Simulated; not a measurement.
## BP (F-43m): free strain along [-110] against strain, fitted and tested on a withheld row

System: BP (F-43m), 1 B and 1 P in the cell. From the study “BP (F-43m): modes against uniaxial strain along [110]”.

Method: DFT LDA, scalar-relativistic, plane waves, PAW; PAW set soft_1. Settings shared by all rows: cutoff 420 eV. The PAW files were made for PBE; the program adapts parts of them to the functional of the run, but their partial waves stay those of PBE, an approximation that was not tested in this session. Only the zone centre was solved, so an instability at another wavevector cannot show here.

Stress is positive in compression; energies are extrapolated to zero smearing, and E0 is that at rest; the edges not held and the atoms are relaxed in each cell.

The table, with one value held back:

```csv
strain (%),free strain along [-110] (%)
-4,0.0738
-3,0.0555
-2,0.0361
-1,0.0188
0,0.0000
1,-0.0185
2,-0.0382
3,?
4,-0.0730
```

Q: Fit the rows given and predict the free strain along [-110] at strain = 3 %.

**Law.** A free edge answers a strain in proportion at first, so a cubic holds the ratio and its change. In symbols, y = c0 + c1 x + c2 x² + c3 x³, both in %, with free strain along [-110] in %.

**Fit.** Least squares on 8 rows gives c0 = -3.5673e-4, c1 = -0.018667, c2 = 3.6956e-5 and c3 = 1.9657e-5.

```csv
strain (%),computed,fit,computed − fit
-4,0.0738,0.07364,0.00016
-3,0.0555,0.05545,0.00005
-2,0.0361,0.03697,-0.00087
-1,0.0188,0.01833,0.00047
0,0.0000,-0.00036,0.00036
1,-0.0185,-0.01897,0.00047
2,-0.0382,-0.03739,-0.00081
4,-0.0730,-0.07318,0.00018
```

At zero strain the ratio is −c1 = 0.0187, the Poisson ratio for this pair of directions.

**Prediction.** At strain = 3 % the law predicts -0.05549 %. The computed value is -0.0564 %, 0.00091 below the prediction (1.6 % of it). The row lies between fitted rows, so this is an interpolation. The miss is 1.8 times the rms residual of the fit, 0.00051.

Measured cost of this study's runs, whether or not they are used above (LDA, BP, 2 atoms, cutoff 420 eV), all on 4 threads of Arm Neoverse V2, shared host:

| run | k-mesh | runs | wall time |
| --- | --- | --- | --- |
| cell relaxation | 10×10×10 | 1 | 1.9 s |
| cell relaxation | 12×12×12 | 9 | 1.8 to 9.2 s each |
| DFPT phonons | 12×12×12 | 9 | 7.6 to 8.8 s each |

[Logs are printed without paths, hosts, clocks, repeated set-up lines and the standing remarks that a program may print on its own settings, such as how far it seeks lower states.]

[Hosts, paths, dates, database ids (printed as entryN), source tags and the programs' standing remarks are cut or masked in the printed files.]
